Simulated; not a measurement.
Computed results, one entry a study.

### The energy per atom of Ba3Ta5O15 (P4/mbm)

The cell holds 46 atoms: 6 Ba, 10 Ta and 30 O. Its edges and angles: a = 12.635 Å, b = 12.635 Å, c = 3.982 Å, α = 90.0°, β = 90.0°, γ = 90.0°.

- method: plane-wave PAW DFT, r2SCAN; relaxation of a reference phase for chemical potentials; PAW set soft_1
- program: unnamed code
- settings: cutoff 500 eV, 3×3×10 k-mesh, smearing width 0.05 eV, PAW set soft 1
- cost: 1 run, 10 min in all on 4 threads of Arm Neoverse V2, shared host (the runs of this entry)
- formation energy from Ba (bcc), Ta (bcc) and O (O2 molecule): -3.271 eV/atom
- volume per atom, start and end: 13.92 and 13.82 Å³
- cell vectors at the end, lengths: 12.635, 12.635, 3.982 Å

The cell shrank by 0.7 % in volume. From the first step to the last the energy fell by 0.021 eV, across changes of basis, and the largest move was 0.007 Å (O35 and 3 other atoms alike).

[Hosts, paths, dates, database ids (printed as entryN), source tags and the programs' standing remarks are cut or masked in the printed files.]
